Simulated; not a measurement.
# Optical response of a layer of CaH2S2 (model structure)

A sheet has no bulk dielectric constant, so the results for CaH2S2 (model structure) are given per area. The cell was made here by substitution or stacking, whether or not such a phase is known.

Program: an electronic-structure code. Level of theory: DFT, PBE, plane-wave PAW, default files, scalar-relativistic, independent-particle optical response without local fields. Results are calculated unless marked as measured.

### Step 1. Set-up

The cell holds 5 atoms: 1 Ca, 2 S and 2 H. Its edges and angles: a = 4.270 Å, b = 4.270 Å, c = 33.814 Å, α = 90.0°, β = 90.0°, γ = 120.0°. All O replaced by S in a single layer of CaH2O2. Vacuum lies along c. The height across the vacuum is the one that the program set for its solve, not the one typed.

Coordinates:

```cif
data_structure
_symmetry_space_group_name_H-M 'P 1'
_symmetry_Int_Tables_number 1
_cell_length_a 4.2699
_cell_length_b 4.2699
_cell_length_c 33.8145
_cell_angle_alpha 90.000
_cell_angle_beta 90.000
_cell_angle_gamma 120.000
_cell_volume 533.92
loop_
_atom_site_label
_atom_site_type_symbol
_atom_site_fract_x
_atom_site_fract_y
_atom_site_fract_z
_atom_site_occupancy
Ca1 Ca 0.66667 0.33333 0.29882 1
S2 S 0.00000 0.00000 0.33927 1
S3 S 0.33333 0.66667 0.25837 1
H4 H 0.00000 0.00000 0.37286 1
H5 H 0.33333 0.66667 0.22478 1
```

### Step 2. Relaxation

The structure was built or cut out here, so it is relaxed before any spectrum is computed.

This step: DFT, PBE, plane-wave PAW, default files, scalar-relativistic, relaxation.

Input file input.yaml:

```yaml
crystal:
  lattice:
    - [4.26994, 0.0, 0.0]
    - [-2.13497, 3.69787651, 0.0]
    - [0.0, 0.0, 20.208727]
  atoms:
    - { symbol: Ca, position: [0.66666667, 0.33333333, 0.5] }
    - { symbol: S, position: [0.0, 0.0, 0.56768318] }
    - { symbol: S, position: [0.33333333, 0.66666667, 0.43231682] }
    - { symbol: H, position: [0.0, 0.0, 0.62388825] }
    - { symbol: H, position: [0.33333333, 0.66666667, 0.37611175] }
  periodic: [true, true, false]
kpoints:
  mp_grid: { grid: [7, 7, 1] }
scf:
  occupations: { method: fermi_dirac, width: 0.05 }
hamiltonian:
  xc: pbe
  pseudopotentials: { kind: paw }
output:
  forces: true
  stress: true
relax:
  f_tol: 0.02
  max_steps: 50
  cell: {}
```

Run with:

```console
> dft run input.yaml --threads 4 --pin off --max-ram 8192MiB --backend cpu --events-out ev --progress --plain --runs-dir out
```

Numbers of over 12 decimals in the logs are rounded to 6 here.

Output:

```text
Warning: crystal.periodic: the lattice vector that does not repeat stood 0.000° off the slab's normal, 20.209 Å along it as the deck builds it. The run solves the slab on a vector along the normal, 33.814 Å long, with every atom where it was (on the deck's vector they left 15.20 Å outside them, and the widest stretch free of ions among them is 1.37 Å). A fractional position that the run reports is one of the run's ce [...]
crystal.periodic: the lattice vector that does not repeat stood 0.000° off the slab's normal, 20.209 Å along it as the deck builds it. The run solves the slab on a vector along the normal, 33.814 Å long, with every atom where it was (on the deck's vector they left 15.20 Å outside them, and the widest stretch free of ions among them is 1.37 Å). A fractional position that the run reports is one of the run's cell, which [...]
Engine: dft, x86_64-unknown-linux-gnu
Pseudopotentials: kind: paw
Pseudopotential: Ca, paw, valence charge 10, recommended cutoff 420 eV (normal), Ca.paw
Pseudopotential: S, paw, valence charge 6, recommended cutoff 420 eV (normal), S.paw
Pseudopotential: H, paw, valence charge 1, recommended cutoff 420 eV (normal), H.paw
Functional definition: PBE
  parameter kappa = 0.804
  parameter beta = 0.066725
  exchange = pbe_x(kappa = kappa, mu = beta*pi^2/3)
  correlation = pbe_c(beta = beta)
Crystal: 5 atoms, lattice volume = 533.921 Å³
Basis set: ecut = 420 eV, 10403 PW (Γ), exchange–correlation on 60×60×480 points (8 copies of the dense FFT grid, shifted against one another)
Bands: 17, of which v1, the nominal top of the filled ones, is band 12 counted from 1 (11 counted from 0)
Symmetry: 12 space group operations
Space group: P-3m1 (ITA 164), of the structure as read, at distance tolerance 8.1e-5 Å
k-points: 8 of 49
Non-local potential: Ca, projectors of the file, l = 0: 3, l = 1: 2, l = 2: 2
Non-local potential: S, projectors of the file, l = 0: 2, l = 1: 2, l = 2: 2
Non-local potential: H, projectors of the file, l = 0: 2, l = 1: 1
PAW form: soft (Blöchl's): semilocal exchange-correlation on the pseudo side does not see the compensation charge
PAW one-centre angular grid: Ca, 110 points (default); XC on 64 Gauss nodes
PAW one-centre angular grid: S, 110 points (default); XC on 64 Gauss nodes
PAW one-centre angular grid: H, 110 points (default); XC on 64 Gauss nodes
Initial density: superposition of atomic densities (neutral atoms: chi_scale 0, normalization atom), corrected by the library's trained network
Initial wavefunctions: pseudopotential atomic-orbital guess
Functional: x = pbe(κ = 0.804, μ = 0.219515), c = pbe(β = 0.066725)
SCF iter   1: F=—  HF=-3655.538697 eV  |F-HF|=—  |Δ(HF+E_count)|=         —  Δρ=1.09e-3  dr2=1.93e-2  ethr=1.77e-3  ⟨swp⟩=18.1  Hψ=1521  notcnv=0
preconditioner: auto → none  [insulator: Δε(μ)=3.983 eV  Ē_g=10.192 eV  σ=0.050 eV  W_gap=1.00  n_scr=16 (ndim 8)  ℏωp=6.4 eV  f_vac=0.794  D(μ)=0.00/eV (n_scr^D=0)  ε∞_Penn≈1.4]
SCF iter   2: F=—  HF=-3655.540825 eV  |F-HF|=—  |Δ(HF+E_count)|=   2.13e-3  Δρ=5.36e-4  dr2=6.21e-3  ethr=8.02e-5  ⟨swp⟩=3.0  Hψ=319  notcnv=0  defer=8
SCF iter   3: F=—  HF=-3655.541262 eV  |F-HF|=—  |Δ(HF+E_count)|=   4.37e-4  Δρ=2.83e-4  dr2=1.34e-3  ethr=2.59e-5  ⟨swp⟩=2.6  Hψ=223  notcnv=0  defer=8
SCF iter   4: F=—  HF=-3655.541738 eV  |F-HF|=—  |Δ(HF+E_count)|=   4.76e-4  Δρ=9.44e-5  dr2=1.73e-4  ethr=5.60e-6  ⟨swp⟩=2.1  Hψ=207  notcnv=0  defer=8
SCF iter   5: F=—  HF=-3655.541921 eV  |F-HF|=—  |Δ(HF+E_count)|=   1.83e-4  Δρ=2.28e-5  dr2=8.50e-6  ethr=7.21e-7  ⟨swp⟩=2.0  Hψ=195  notcnv=0  defer=8
SCF iter   6: F=—  HF=-3655.541734 eV  |F-HF|=—  |Δ(HF+E_count)|=   1.87e-4  Δρ=6.29e-6  dr2=4.19e-7  ethr=3.54e-8  ⟨swp⟩=2.5  Hψ=232  notcnv=0  defer=8
SCF iter   7: F=-3655.541734 eV  HF=-3655.541734 eV  |F-HF|=6.63e-9  |Δ(HF+E_count)|=   1.78e-7  Δρ=1.70e-6  dr2=1.38e-8  ethr=4.17e-10  ⟨swp⟩=6.0  Hψ=561  notcnv=0
SCF 1 converged in 7 iterations: F = -3655.541734 eV  dr2 = 1.38e-8
  greatest PAW one-centre occupation: 0.995 electrons in one spin orbital (limit 2), on the Ca atom at site 0 (counted from 0), in its partial waves of l = 0
relax step   1: F+E_penalty+E_count = -3655.54173423 eV  Δ(F+E_penalty+E_count) = +0.000e0 eV  max|allowed force component| = 9.557e0 eV/Å  Δτ_max = 0.0000 Å  P = +1.089 N/m  Ω = 533.921 Å³  fix = [c, alpha, beta]  reactions: c +0.000 N/m  (7 SCF iters, dr2 threshold 1.00e-7 eV, accepted)
Crystal: 5 atoms, lattice volume = 546.454 Å³
Basis set: ecut = 420 eV, 10703 PW (Γ), exchange–correlation on 60×60×480 points (8 copies of the dense FFT grid, shifted against one another)
Initial density: handed on by an earlier stage of this run
Initial wavefunctions: those handed on with the density
iter 1 solved again at ethr=9.17e-4 eV; its pass at ethr=3.10e-3 eV (dr2=2.20e-1 eV) is discarded
SCF iter   1: F=—  HF=-3656.950444 eV  |F-HF|=—  |Δ(HF+E_count)|=         —  Δρ=8.21e-3  dr2=2.08e-1  ethr=9.17e-4  ⟨swp⟩=1.0  Hψ=1051  notcnv=0
preconditioner: auto → none  [insulator: Δε(μ)=3.834 eV  Ē_g=9.648 eV  σ=0.050 eV  W_gap=1.00  n_scr=16 (ndim 8)  ℏωp=6.4 eV  f_vac=0.788  D(μ)=0.00/eV (n_scr^D=0)  ε∞_Penn≈1.4]
SCF iter   2: F=—  HF=-3656.899170 eV  |F-HF|=—  |Δ(HF+E_count)|=   5.13e-2  Δρ=3.18e-3  dr2=2.24e-2  ethr=8.65e-4  ⟨swp⟩=2.8  Hψ=242  notcnv=0
SCF iter   3: F=—  HF=-3656.897937 eV  |F-HF|=—  |Δ(HF+E_count)|=   1.23e-3  Δρ=9.40e-4  dr2=2.44e-3  ethr=9.35e-5  ⟨swp⟩=3.4  Hψ=268  notcnv=0
SCF iter   4: F=—  HF=-3656.897916 eV  |F-HF|=—  |Δ(HF+E_count)|=   2.09e-5  Δρ=1.94e-4  dr2=1.11e-4  ethr=1.02e-5  ⟨swp⟩=2.1  Hψ=242  notcnv=0
SCF iter   5: F=—  HF=-3656.897772 eV  |F-HF|=—  |Δ(HF+E_count)|=   1.44e-4  Δρ=5.06e-5  dr2=4.88e-5  ethr=4.64e-7  ⟨swp⟩=3.0  Hψ=218  notcnv=0
SCF iter   6: F=—  HF=-3656.897761 eV  |F-HF|=—  |Δ(HF+E_count)|=   1.08e-5  Δρ=1.79e-5  dr2=1.43e-6  ethr=2.03e-7  ⟨swp⟩=2.0  Hψ=184  notcnv=0
SCF iter   7: F=-3656.897762 eV  HF=-3656.897762 eV  |F-HF|=4.00e-8  |Δ(HF+E_count)|=   1.76e-7  Δρ=3.44e-6  dr2=6.02e-8  ethr=2.08e-9  ⟨swp⟩=6.0  Hψ=549  notcnv=0
SCF 2 converged in 7 iterations: F = -3656.897762 eV  dr2 = 6.02e-8
relax step   2: F+E_penalty+E_count = -3656.89776154 eV  Δ(F+E_penalty+E_count) = -1.356e0 eV  max|allowed force component| = 3.656e0 eV/Å  Δτ_max = 0.1364 Å  P = +0.318 N/m  Ω = 546.454 Å³  energy of the carried Pulay correction = -1.004e-3 eV  fix = [c, alpha, beta]  reactions: c +0.000 N/m  (7 SCF iters, dr2 threshold 5.00e-7 eV, accepted)
Crystal: 5 atoms, lattice volume = 563.008 Å³
Basis set: ecut = 420 eV, 11147 PW (Γ), exchange–correlation on 60×60×480 points (8 copies of the dense FFT grid, shifted against one another)
iter 1 solved again at ethr=2.20e-3 eV; its pass at ethr=3.10e-3 eV (dr2=5.29e-1 eV) is discarded
SCF iter   1: F=—  HF=-3657.252303 eV  |F-HF|=—  |Δ(HF+E_count)|=         —  Δρ=9.84e-3  dr2=5.38e-1  ethr=2.20e-3  ⟨swp⟩=1.0  Hψ=1158  notcnv=0
preconditioner: auto → none  [insulator: Δε(μ)=3.894 eV  Ē_g=9.678 eV  σ=0.050 eV  W_gap=1.00  n_scr=16 (ndim 8)  ℏωp=6.3 eV  f_vac=0.806  D(μ)=0.00/eV (n_scr^D=0)  ε∞_Penn≈1.4]
SCF iter   2: F=—  HF=-3657.175591 eV  |F-HF|=—  |Δ(HF+E_count)|=   7.67e-2  Δρ=3.53e-3  dr2=1.26e-1  ethr=2.20e-3  ⟨swp⟩=4.0  Hψ=373  notcnv=0  defer=4
SCF iter   3: F=—  HF=-3657.143124 eV  |F-HF|=—  |Δ(HF+E_count)|=   3.25e-2  Δρ=2.45e-3  dr2=1.39e-2  ethr=5.24e-4  ⟨swp⟩=3.1  Hψ=268  notcnv=0  defer=7
SCF iter   4: F=—  HF=-3657.143276 eV  |F-HF|=—  |Δ(HF+E_count)|=   1.52e-4  Δρ=3.70e-4  dr2=3.65e-4  ethr=5.77e-5  ⟨swp⟩=2.1  Hψ=219  notcnv=0  defer=7
SCF iter   5: F=—  HF=-3657.143172 eV  |F-HF|=—  |Δ(HF+E_count)|=   1.05e-4  Δρ=6.56e-5  dr2=1.63e-5  ethr=1.52e-6  ⟨swp⟩=2.4  Hψ=208  notcnv=0  defer=7
SCF iter   6: F=—  HF=-3657.143171 eV  |F-HF|=—  |Δ(HF+E_count)|=   3.98e-7  Δρ=1.56e-5  dr2=8.70e-7  ethr=6.81e-8  ⟨swp⟩=2.5  Hψ=213  notcnv=0  defer=7
SCF iter   7: F=-3657.143172 eV  HF=-3657.143172 eV  |F-HF|=4.62e-9  |Δ(HF+E_count)|=   1.82e-7  Δρ=2.71e-6  dr2=3.49e-8  ethr=2.08e-9  ⟨swp⟩=5.9  Hψ=528  notcnv=0
SCF 3 converged in 7 iterations: F = -3657.143172 eV  dr2 = 3.49e-8
relax step   3: F+E_penalty+E_count = -3657.14317161 eV  Δ(F+E_penalty+E_count) = -2.454e-1 eV  max|allowed force component| = 1.100e0 eV/Å  Δτ_max = 0.1933 Å  P = +1.240 N/m  Ω = 563.008 Å³  energy of the carried Pulay correction = -2.296e-3 eV  fix = [c, alpha, beta]  reactions: c +0.000 N/m  (7 SCF iters, dr2 threshold 5.00e-7 eV, accepted)
[...]
relax step   4: F+E_penalty+E_count = -3657.25152957 eV  Δ(F+E_penalty+E_count) = -1.084e-1 eV  max|allowed force component| = 1.706e-1 eV/Å  Δτ_max = 0.1570 Å  P = +0.135 N/m  Ω = 563.743 Å³  energy of the carried Pulay correction = -2.352e-3 eV  fix = [c, alpha, beta]  reactions: c +0.000 N/m  (7 SCF iters, dr2 threshold 5.00e-7 eV, accepted)
[...]
relax step   5: F+E_penalty+E_count = -3657.25302429 eV  Δ(F+E_penalty+E_count) = -1.495e-3 eV  max|allowed force component| = 2.649e-2 eV/Å  Δτ_max = 0.0100 Å  P = +0.105 N/m  Ω = 566.295 Å³  energy of the carried Pulay correction = -2.548e-3 eV  fix = [c, alpha, beta]  reactions: c +0.000 N/m  (5 SCF iters, dr2 threshold 5.00e-7 eV, accepted)
[...]
relax step   6: F+E_penalty+E_count = -3657.25318282 eV  Δ(F+E_penalty+E_count) = -1.585e-4 eV  max|allowed force component| = 2.299e-2 eV/Å  Δτ_max = 0.0051 Å  P = +0.060 N/m  Ω = 568.315 Å³  energy of the carried Pulay correction = -2.702e-3 eV  fix = [c, alpha, beta]  reactions: c +0.000 N/m  (5 SCF iters, dr2 threshold 4.38e-8 eV, accepted)
[...]
relax step   7: F+E_penalty+E_count = -3657.25317514 eV  Δ(F+E_penalty+E_count) = +7.682e-6 eV  max|allowed force component| = 2.143e-2 eV/Å  Δτ_max = 0.0016 Å  P = +0.027 N/m  Ω = 569.398 Å³  energy of the carried Pulay correction = -2.784e-3 eV  fix = [c, alpha, beta]  reactions: c +0.000 N/m  (5 SCF iters, dr2 threshold 3.30e-8 eV, accepted)
[...]
relax step   8: F+E_penalty+E_count = -3657.25315069 eV  Δ(F+E_penalty+E_count) = +2.444e-5 eV  max|allowed force component| = 5.957e-3 eV/Å  Δτ_max = 0.0008 Å  P = +0.002 N/m  Ω = 570.087 Å³  energy of the carried Pulay correction = -2.837e-3 eV  fix = [c, alpha, beta]  reactions: c +0.000 N/m  (4 SCF iters, dr2 threshold 2.87e-8 eV, accepted)
Initial wavefunctions: pseudopotential atomic-orbital guess (no wavefunctions were taken with the density)
iter 1 solved again at ethr=2.90e-6 eV; its pass at ethr=3.10e-3 eV (dr2=6.97e-4 eV) is discarded
SCF iter   1: F=—  HF=-3657.253483 eV  |F-HF|=—  |Δ(HF+E_count)|=         —  Δρ=8.18e-5  dr2=2.48e-6  ethr=2.90e-6  ⟨swp⟩=4.8  Hψ=1841  notcnv=0
eigensolver tolerance schedule: the retry pair's looser diagonalisation over-reported the residual by 279.66 of it (diagonalisation noise at 0.36 of the residual, at the tolerance the schedule requests for it); recorded, not acted on — ethr = c·dr2/N_el stays at c = 1.0e-1
preconditioner: auto → none  [insulator: Δε(μ)=3.845 eV  Ē_g=9.473 eV  σ=0.050 eV  W_gap=1.00  n_scr=16 (ndim 8)  ℏωp=6.2 eV  f_vac=0.790  D(μ)=0.00/eV (n_scr^D=0)  ε∞_Penn≈1.4]
SCF iter   2: F=—  HF=-3657.254918 eV  |F-HF|=—  |Δ(HF+E_count)|=   1.44e-3  Δρ=4.09e-5  dr2=6.45e-7  ethr=1.03e-8  ⟨swp⟩=2.8  Hψ=269  notcnv=0
SCF iter   3: F=—  HF=-3657.255529 eV  |F-HF|=—  |Δ(HF+E_count)|=   6.11e-4  Δρ=8.84e-6  dr2=5.64e-7  ethr=2.69e-9  ⟨swp⟩=2.6  Hψ=217  notcnv=0
SCF iter   4: F=—  HF=-3657.255565 eV  |F-HF|=—  |Δ(HF+E_count)|=   3.60e-5  Δρ=1.17e-6  dr2=2.13e-9  ethr=2.35e-9  ⟨swp⟩=2.0  Hψ=183  notcnv=0
SCF iter   5: F=—  HF=-3657.255566 eV  |F-HF|=—  |Δ(HF+E_count)|=   1.39e-6  Δρ=2.91e-7  dr2=1.92e-10  ethr=8.89e-12  ⟨swp⟩=3.6  Hψ=296  notcnv=0
SCF iter   6: F=-3657.255566 eV  HF=-3657.255566 eV  |F-HF|=1.34e-8  |Δ(HF+E_count)|=   5.00e-9  Δρ=3.84e-8  dr2=9.63e-12  ethr=1.00e-12  ⟨swp⟩=8.0  Hψ=711  notcnv=0
SCF 9 converged in 6 iterations: F = -3657.255566 eV  dr2 = 9.63e-12
relax step   9: F+E_penalty+E_count = -3657.25556612 eV  Δ(F+E_penalty+E_count) = -2.415e-3 eV  max|allowed force component| = 7.602e-3 eV/Å  Δτ_max = 0.0000 Å  P = +0.003 N/m  Ω = 570.087 Å³  fix = [c, alpha, beta]  reactions: c +0.000 N/m  stress off target by 3.22e-3 N/m on what of the cell is left free  SCF on the basis re-selected at this cell (its energy is not comparable with the rows above)  (6 SCF iters)
basis re-selected at this cell: Δ(F+E_penalty+E_count) = -2.415e-3 eV, ΔP = +0.001 N/m vs the last step (what re-selecting the basis moved, of the pressure what is left beyond the Pulay correction that the steps carried, after the strain that the cell walked since its last selection, with what the two solves' SCF thresholds leave and, on support functions, any second-order correction that the steps lacked; it is no m [...]
SCF converged after 6 iterations
Free energy (F): -3657.255566 eV
Harris-Foulkes:  -3657.255566 eV  (|F-HF|=1.34e-8)
Internal energy: -3657.255566 eV  (E = F + TS)
E sigma→0 (E₀):  -3657.255566 eV
Fermi energy:    -3.262806 eV
--- Per-component energies (eV) ---
  E_band       = -395.353334
  E_kinetic    = 518.404604
  E_local      = -22729.395152  (includes V_loc(G=0)·N_el)
  E_nonlocal   = 123.248599
  E_hartree    = 11068.717112
  E_xc         = -349.629648
  E_vxc        = -369.295815  (∫ρ·V_xc dr)
  E_paw        = -2060.089018  (= ΣΔE_a)
  E_vpaw       = -75.747236  (= ΣTr[D̂ρ^β])
  E_aug_tail   = -0.002377  (compensation charges beyond the density's cutoff)
  E_ewald      = 9771.490315
  E_smearing   = -0.000000  (= −TS)
  E_closure    = 0.000000  (closes the sum)
  Σ components = -3657.255566   (vs F -3657.255566, Δ=0.00e0)
--- Forces (eV/Å), atoms counted from 1 ---
  atom   1  Ca     0.00000000     0.00000000     0.00000000
  atom   2  S      0.00000000    -0.00000000     0.00760198
  atom   3  S      0.00000000     0.00000000    -0.00760198
  atom   4  H      0.00000000    -0.00000000    -0.00659506
  atom   5  H     -0.00000000     0.00000000     0.00659506
  max |Σ_I F_I| component: 4.63e-18 eV/Å
--- 2D stress c σ (N/m, compression-positive) ---
        0.003216       0.000000       0.000000
        0.000000       0.003216       0.000000
        0.000000       0.000000       0.000000
  P = ½ c Tr σ = 0.0032 N/m
--- Relaxed structure (8 steps of the walk, 8 accepted, 1 SCFs on fresh bases) ---
  F+E_penalty+E_count = -3657.25556612 eV   max|allowed force component| = 7.602e-3 eV/Å   (the final SCF, on the basis selected at the relaxed cell)
  cell:  # Å, volume = 570.0869 Å³
    - [4.412186, 0.0, 0]
    - [-2.206093, 3.821065, 0]
    - [0, 0, 33.814495291031]
  atoms:
    - { symbol: Ca, position: [0.666667, 0.333333, 0.298818] }
    - { symbol: S, position: [4.440892102636529e-17, 2.812565012122812e-17, 0.337599] }
    - { symbol: S, position: [0.333333, 0.666667, 0.260036] }
    - { symbol: H, position: [4.440892102636529e-17, 2.812565012122812e-17, 0.377511] }
    - { symbol: H, position: [0.333333, 0.666667, 0.220124] }
```

Run time: 15 s. Hardware: 4 threads of Intel Xeon Platinum 8488C (Sapphire Rapids), shared host; peak memory 0.8 GiB.

With the open boundary the program solves in a cell lengthened to 33.8 Å along the normal; volumes below are of that cell.

Step by step:

```
step  energy less that of the first step (eV)  largest force component (eV/Å)  volume (Å³)
   1                                   0.0000                          9.5567       533.92
   2                                  -1.3560                          3.6564       546.45
   3                                  -1.6014                          1.0996       563.01
   4                                  -1.7098                          0.1706       563.74
   5                                  -1.7113                          0.0265       566.29
   6                                  -1.7114                          0.0230       568.31
   7                                  -1.7114                          0.0214       569.40
   8                                  -1.7114                          0.0060       570.09
  9*                                  -1.7138                          0.0076       570.09
```

Relaxation steps marked * repeat the geometry before them on a plane-wave basis chosen anew for their cell, so energy and pressure can jump there.

Forces are held to the 12 operations that the run works with; a distortion that breaks them can't arise in this run.

```csv
cell as run,before,after,change
a (Å),4.270,4.412,+3.3 %
b (Å),4.270,4.412,+3.3 %
```

The atoms that moved most (Å, along periodic axes as changes of fractional coordinates times the final cell, across vacuum about the mean position):

```
atom     dx     dy      dz  length
  H5  0.000  0.000  -0.157   0.157
  H4  0.000  0.000   0.157   0.157
  S2  0.000  0.000  -0.056   0.056
  S3  0.000  0.000   0.056   0.056
```

Final coordinates:

```xyz
5
Lattice="4.4122 0.0000 0.0000 -2.2061 3.8211 0.0000 0.0000 0.0000 33.8145" Properties=species:S:1:pos:R:3
Ca    2.2061    1.2737   10.1044
S     0.0000    0.0000   11.4157
S     0.0000    2.5474    8.7930
H     0.0000    0.0000   12.7653
H     0.0000    2.5474    7.4434
```

The relaxation ends with a largest force component of 0.0076 eV/Å.

(Part 1 of 3 ends here.)

[Logs are printed without paths, hosts, clocks, repeated set-up lines and the standing remarks that a program may print on its own settings, such as how far it seeks lower states.]

[Hosts, paths, dates, database ids (printed as entryN), source tags and the programs' standing remarks are cut or masked in the printed files.]
